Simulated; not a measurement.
# G0W0 on several functionals: SrZrO3 (P4mm), part 2 of 2

How much of the starting functional survives in the G0W0 gap of SrZrO3 (P4mm)?

G0W0 on several functionals, plane waves, PAW. Known limits of the many-body steps: not at the basis limit; no spin-orbit coupling; coarse k mesh.

So far. Step 2 (G0W0 on LDA): The gap on the mesh goes from 3.22 eV to 4.98 eV, a correction of +1.76 eV. Between the two edge states, bare exchange in place of the xc potential would open the gap by 11.02 eV, and correlation takes back 9.25 eV.

In doubt: masses and optical values from hybrid runs of this build are listed as unsure (steps 3, 4), which bears on the screening that GW takes from such a start.

## (3) G0W0 on HSE06

The same correction from a different start measures what one shot leaves open.

This step: G0W0 on HSE06, plane waves, PAW; PAW set soft_1.

input.yaml

```yaml
crystal:
  lattice:
    - [4.176861, 0.0, 0.0]
    - [0.0, 4.176861, 0.0]
    - [0.0, 0.0, 4.274988]
  atoms:
    - { symbol: Sr, position: [0.5, 0.5, 0.558984] }
    - { symbol: Zr, position: [0.0, 0.0, 0.004599] }
    - { symbol: O, position: [0.0, 0.0, 0.479002] }
    - { symbol: O, position: [0.5, 0.0, 0.950708] }
    - { symbol: O, position: [0.0, 0.5, 0.950708] }
kpoints:
  mp_grid: { grid: [4, 4, 4] }
hamiltonian:
  xc: hse06
  pseudopotentials: { kind: paw, paw: { folder: soft_1 } }
scf:
  occupations: { method: fixed }
gw:
  n_empty_bands: 274
  ecut_chi: 138
  qp_bands: [v2, c2]
  qp_kpoints: band_edges
  screening: { model: contour_deformation }
```

On the command line:

```bash
> dft run input.yaml --threads 3 --pin off --max-ram 92160MiB --backend cuda --events-out ev --progress --plain --runs-dir out --devices 1 --max-vram 13GiB
```

Numbers of over 12 decimals in the logs are rounded to 6 here.

The log of the run:

```text
GPUs: using 1 of 1 available (devices: 1).
[...]
davidson cushion auto → on  (no smearing: the cushion is to keep the highest requested band from converging to the state above it; pin scf.eigensolver.cushion to override)
[...]
GPU FFT provider: cuFFT
GPU libraries: cuBLAS 13.8.2, cuFFT 12.4.0, cuSOLVER 12.3.4
Crystal: 5 atoms, lattice volume = 74.582 Å³
Basis set: ecut = 420 eV, 1407 PW (Γ)
Bands: 25, of which v1, the nominal top of the filled ones, is band 20 counted from 1 (19 counted from 0)
Symmetry: 8 space group operations
[...]
k-points: 18 of 64 (time reversal used)
[...]
GPU buffer pool allocated for 27000 grid points (all kernels)
[...]
SCF iter   1: F=—  HF=-9439.202852 eV  |F-HF|=—  |Δ(HF+E_count)|=         —  Δρ=4.74e-2  dr2=1.31e0  ethr=1.00e-1  ⟨swp⟩=6.2  Hψ=1422  notcnv=0
[...]
SCF iter   6: F=-9439.231112 eV  HF=-9439.231198 eV  |F-HF|=8.57e-5  |Δ(HF+E_count)|=   9.81e-4  Δρ=5.27e-4  dr2=1.77e-4  ethr=1.99e-5  ⟨swp⟩=3.8  Hψ=1201  notcnv=0
SCF 1 stopped early in 6 iterations: F = -9439.231112 eV  dr2 = 1.77e-4
[...]
GPU FFT provider: cuFFT
GPU libraries: cuBLAS 13.8.2, cuFFT 12.4.0, cuSOLVER 12.3.4
[...]
GPU buffer pool allocated for 27000 grid points (all kernels)
[...]
Free energy (F): -9443.683417 eV
Frozen-core exchange: fock
[...]
Internal energy: -9443.683417 eV  (E = F + TS)
E sigma→0 (E₀):  -9443.683417 eV
Fermi energy:    7.352978 eV
[...]
--- Band table (eV; the first three rows and the last of 18) ---
  k-point 0: bands = [... 16 lower, 6.2752, 6.7526, 6.7526, 6.8823, 12.1898, 12.7645]
  k-point 1: bands = [... 16 lower, 5.8829, 5.8829, 6.8243, 6.8243, 12.3472, 13.7124]
  k-point 2: bands = [... 16 lower, 5.6071, 5.6396, 6.8437, 6.8437, 12.5284, 14.8170]
  k-point 17: bands = [... 16 lower, 4.0583, 7.2051, 7.3398, 7.3398, 15.1829, 15.1829]
  guard bands above this table: 3 of the run's 25 bands. The solve was not asked for them (output.publish_guard_bands: true or output.eigenvalues: true publishes all)
[...]
0    19      6.7526   -25.8721     3.9638   -21.8705  0.7851     6.7148     6.7148  root
     0    20      6.8823   -26.4837     4.0681   -22.3983  0.7855     6.8649     6.8650  root
     0    21     12.1898    -9.2286    -4.5300   -14.3942  0.8382    12.8283    12.8254  root
     0    22     12.7645    -9.8375    -4.4284   -14.9381  0.8337    13.4399    13.4366  root
     1    19      6.8243   -26.1908     4.0281   -22.1297  0.7853     6.7913     6.7913  root
     1    20      6.8243   -26.1908     4.0281   -22.1297  0.7853     6.7913     6.7913  root
     1    21     12.3472    -9.4226    -4.6011   -14.6705  0.8361    12.9972    12.9941  root
     1    22     13.7124   -10.7509    -4.5563   -16.0535  0.8227    14.4634    14.4588  root
[...]
17    19      7.3398   -25.4719     3.9816   -21.4599  0.7800     7.3094     7.3094  root
    17    20      7.3398   -25.4719     3.9816   -21.4599  0.7800     7.3094     7.3094  root
    17    21     15.1829    -7.6189    -4.1542   -12.4567  0.8445    15.8700    15.8664  root
    17    22     15.1829    -7.6189    -4.1542   -12.4567  0.8445    15.8700    15.8664  root
```

Wall time 58 s (1 × NVIDIA H100 80GB HBM3 (shared by 6 runs) with 3 threads of AMD EPYC 7R13 (Zen 3), shared host); peak memory 1.7 GiB.

This step gave:

```
bands summed                                 : 294
RPA ε∞ on this mesh (eigenvalues)            : 3.439, 3.442, 3.442
plane waves in the screening matrix          : 257
q-points in the mesh                         : 64
G0W0 gap on the mesh                         : 5.505 eV
k of the valence top                         : 0, -0.5, -0.5
k of the conduction bottom                   : 0, 0, 0
starting gap on the mesh                     : 4.837 eV
Z at the valence top                         : 0.7802
Z at the conduction bottom                   : 0.8382
least direct G0W0 gap on the computed points : 5.960 eV
```

Against the run with 4×4×4 mesh, 274 empty bands, screening to 138 eV, PAW set soft_1 files on LDA, the gap moves by +0.52 eV, while the start moved by +1.62 eV.

## (4) G0W0 on PBE0

This step: G0W0 on PBE0, plane waves, PAW; PAW set soft_1.

input.yaml: that of step 3 with these lines changed.

```diff
@@ -14,3 +14,3 @@
 hamiltonian:
-  xc: hse06
+  xc: pbe0
   pseudopotentials: { kind: paw, paw: { folder: soft_1 } }
```

The log of the run:

```text
GPUs: using 1 of 1 available (devices: 1).
[...]
GPU FFT provider: cuFFT
GPU libraries: cuBLAS 13.8.2, cuFFT 12.4.0, cuSOLVER 12.3.4
Crystal: 5 atoms, lattice volume = 74.582 Å³
Basis set: ecut = 420 eV, 1407 PW (Γ)
Bands: 25, of which v1, the nominal top of the filled ones, is band 20 counted from 1 (19 counted from 0)
Symmetry: 8 space group operations
[...]
k-points: 18 of 64 (time reversal used)
[...]
1    21     12.7114    -9.4038    -4.4817   -14.2733  0.8452    13.1001    13.0992  root
     1    22     14.0894   -10.7217    -4.4312   -15.6368  0.8328    14.5749    14.5732  root
[...]
17    19      6.9449   -25.4749     3.8430   -21.8642  0.7916     7.1767     7.1772  root
    17    20      6.9449   -25.4749     3.8430   -21.8642  0.7916     7.1767     7.1772  root
    17    21     15.5531    -7.5710    -4.0320   -12.0283  0.8537    15.9796    15.9785  root
    17    22     15.5531    -7.5710    -4.0320   -12.0283  0.8537    15.9796    15.9785  root
[key lines of the parts left out:]
Free energy (F): -9443.494181 eV
Fermi energy:    6.956323 eV
```

Elapsed: 70 s, on 1 × NVIDIA H100 80GB HBM3 (shared by 6 runs) with 3 threads; peak memory 1.7 GiB; 73 s of CPU time.

This step gave:

```
bands summed                                 : 294
RPA ε∞ on this mesh (eigenvalues)            : 3.266, 3.269, 3.269
plane waves in the screening matrix          : 257
G0W0 gap on the mesh                         : 5.740 eV
k of the valence top                         : 0, -0.5, -0.5
k of the conduction bottom                   : 0, 0, 0
starting gap on the mesh                     : 5.596 eV
least direct G0W0 gap on the computed points : 6.199 eV
```

Against the run with 4×4×4 mesh, 274 empty bands, screening to 138 eV, PAW set soft_1 files on HSE06, the gap moves by +0.24 eV, while the start moved by +0.76 eV.

## (5) Side by side

All on the 4×4×4 mesh with 274 empty bands and screening to 138 eV. Times are wall times on 1 × NVIDIA H100 80GB HBM3 (shared by 6 runs) with 3 threads of AMD EPYC 7R13 (Zen 3), shared host, good to a factor of about two.

| start | starting gap (eV) | shift (eV) | G0W0 gap (eV) | RPA ε∞ (harmonic mean) | Z (valence, conduction) | time |
| --- | --- | --- | --- | --- | --- | --- |
| LDA | 3.22 | +1.76 | 4.98 | 4.40 | 0.74, 0.81 | 29 s |
| HSE06 | 4.84 | +0.67 | 5.50 | 3.44 | 0.78, 0.84 | 58 s |
| PBE0 | 5.60 | +0.14 | 5.74 | 3.27 | 0.79, 0.85 | 70 s |

How the two edges are built up, in eV (the quasiparticle level is the starting level plus Σx plus Σc less Vxc):

```csv
run,edge,start,Σx,Σc,Vxc,Z,QP
LDA,valence top,7.98,-25.34,4.34,-20.48,0.74,7.46
LDA,conduction bottom,11.20,-9.52,-4.91,-15.68,0.81,12.45
HSE06,valence top,7.35,-25.47,3.98,-21.46,0.78,7.32
HSE06,conduction bottom,12.19,-9.23,-4.53,-14.39,0.84,12.83
PBE0,valence top,6.96,-25.47,3.84,-21.87,0.79,7.19
PBE0,conduction bottom,12.55,-9.21,-4.41,-14.00,0.85,12.93
```

For a hybrid start, Vxc holds its share of exact exchange.

## (6) Outcome

| Property | Result |
| --- | --- |
| G0W0@LDA | 4.98 eV (start 3.22 eV) |
| G0W0@HSE06 | 5.50 eV (start 4.84 eV) |
| G0W0@PBE0 | 5.74 eV (start 5.60 eV) |
| known limits | not at the basis limit; no spin-orbit coupling; coarse k mesh |

The starting gaps span 2.38 eV and the G0W0 gaps 0.76 eV. Between LDA and PBE0, 0.76 eV of the 2.38 eV survives, 32 %. PBE0 screens less than LDA (ε∞ 3.27 against 4.40). Of the 0.76 eV by which its G0W0 gap is higher, the correlation part gives +1.00 eV, and exchange with the one-particle terms, which follow the orbitals, −0.24 eV. The smallest correction, +0.14 eV, is on PBE0, the start nearest to reproducing itself. Bands and cutoff are finite, so the gap is not at the basis limit. The miss can reach some tenths of an eV and take either sign; the mesh is an error of its own. The 4×4×4 mesh is coarse for this cell (its supercell is 17 Å along the shortest edge). The RPA ε∞ on it, from the LDA start, is 4.40 and 4.41; such meshes misread the long-range screening, most where the gap is narrow. The many-body steps are scalar-relativistic: spin-orbit coupling is not in them.

[Paths, hosts, dates, memory and timing lines, banners, echoed tables and standing remarks are left out of the program output.]

[Logs are printed without paths, hosts, clocks, repeated set-up lines and the standing remarks that a program may print on its own settings, such as how far it seeks lower states.]

[Runs of the session that timed out or met a known fault of the program may be left out.]

[Cells called generated may have been cut or substituted from an entry of the Crystallography Open Database or the Materials Project.]

[Hosts, paths, dates, database ids (printed as entryN), source tags and the programs' standing remarks are cut or masked in the printed files.]
